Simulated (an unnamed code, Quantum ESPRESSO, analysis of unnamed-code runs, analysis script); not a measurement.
Computed results, one entry a study.

**Li2O (Fm-3m):Li_i (8-fold void), transition levels from a 81-atom cell (Quantum ESPRESSO)**

The cell holds 82 atoms: 55 Li and 27 O. Its edges and angles: a = 9.719 Å, b = 9.719 Å, c = 9.719 Å, α = 60.0°, β = 60.0°, γ = 60.0°. It derives from Li2O (space group Fm-3m). Nearest the centre at fractional (0.167, 0.833, 0.833): Li82 at 0.01 Å, Li26 at 2.12 Å, Li25 at 2.12 Å, Li16 at 2.12 Å, Li53 at 2.13 Å, Li20 at 2.13 Å, Li22 at 2.13 Å, Li79 at 2.13 Å.

| Property | Result |
| --- | --- |
| method | Quantum ESPRESSO plane-wave DFT, PBEsol, GBRV 1.5 PBEsol potentials; relaxation of all atoms of a defect supercell (and 2 further levels or steps) |
| program | Quantum ESPRESSO 7.5 and analysis script |
| settings of one run | k points one point (1/4, 1/4, 1/4), cutoff 544.228 eV, 168 bands, potential files Li: li_pbesol_v1.4.uspp.F.UPF, O: o_pbesol_v1.2.uspp.F.UPF, valence Li: 3.0, O: 6.0 e, potential kinds Li: us, O: us, pp set GBRV 1.5 PBEsol, ecut scale 0.9, cell from relaxed with Quantum ESPRESSO at this level in an earlier run |
| cost | 3 runs, 4.2 min in all on 4 MPI ranks of Intel Xeon Platinum 8488C (Sapphire Rapids), shared host (the runs of this entry) |
| notes | The program’s warnings: the system is metallic, specify occupations. Of the steps between neighbouring charges, (+1/0) (5.17 eV) and (0/−1) (5.64 eV) lie outside the gap. Where such a step puts a carrier into a host band, it costs more at these k-points than at the band edge (no band-filling term is applied), and its value means little; where the carrier stays bound, the too small gap or a large relaxation puts the step outside. Keep in mind: one k-point off the zone centre stands for the whole zone; the host was not tested for a distortion of lower energy; PBEsol makes the gap too small and tends to spread out bound carriers. |
| gap of the host | 4.89 eV |
| formation energy at charge plus 1, Fermi level at the valence top, the exchanged atoms from their elements | -1.48 eV |

With Quantum ESPRESSO, Li_i (8-fold void) has no stable level inside the gap between charges −1 and +1 (the lowest state changes at (+1/0) 5.17 and (0/−1) 5.64 eV), in a gap of 4.89 eV. The largest correction, 0.339 eV at charge +1, is 0.323 eV from the point charge and 0.016 eV from the shift.

[Hosts, paths, dates, database ids (printed as entryN), source tags and the programs' standing remarks are cut or masked in the printed files.]
